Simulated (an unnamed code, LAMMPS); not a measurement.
**What do other settings change for glassy Ca3Al2Si3O12 (120 atoms)?**

Density of this cell: 2.83 g/cm³. The cell holds 120 atoms: 12 Al, 18 Ca, 72 O and 18 Si. Its edges and angles: a = 11.667 Å, b = 11.667 Å, c = 11.667 Å, α = 90.0°, β = 90.0°, γ = 90.0°. 120 atoms (12 Al, 18 Ca, 72 O, 18 Si) placed at random at 2.84 g/cm³, melted at 4500 K for 20 ps at fixed volume with the Morse and Coulomb pair potential with partial charges (Pedone, Malavasi, Menziani, Cormack and Segre, J. Phys. Chem. B 110, 11780 (2006)). Quenched from 4500 K to 300 K at 10 K/ps and fixed volume, held 20 ps at zero pressure.

Geometry: as built.

Reference run: Kohn-Sham DFT, PBE, PAW (set soft_2), plane waves (unnamed code), cutoff 420 eV, Γ point, fixed occupations.

| Item | Value |
| --- | --- |
| r.m.s. force component | 1.515 eV/Å |
| pressure | 5.828 GPa |
| gap (highest filled to lowest empty level) | 3.102 eV |
| SCF cycles | 9 |
| time | 29 s on 4 threads of Arm Neoverse V2, shared host |

Variants, in no order:
A. charge -1 (smearing 0.025 eV, spin polarised)
B. k-mesh 2×2×2
C. dispersion D3(BJ)+ATM
D. functional revPBE
E. functional r2SCAN (500 eV)

Q: Order the variants from the smallest to the largest r.m.s. change of the forces.

B, C, D, A, E.

| variant | Δ force, r.m.s. (meV/Å) | share of r.m.s. force (%) |
| --- | --- | --- |
| B. k-mesh 2×2×2 | 2.36 | 0.156 |
| C. dispersion D3(BJ)+ATM | 6.66 | 0.439 |
| D. functional revPBE | 44.7 | 2.95 |
| A. charge -1 (smearing 0.025 eV, spin polarised) | 68.3 | 4.51 |
| E. functional r2SCAN (500 eV) | 151 | 9.98 |

[Hosts, paths, dates, database ids (printed as entryN), source tags and the programs' standing remarks are cut or masked in the printed files.]
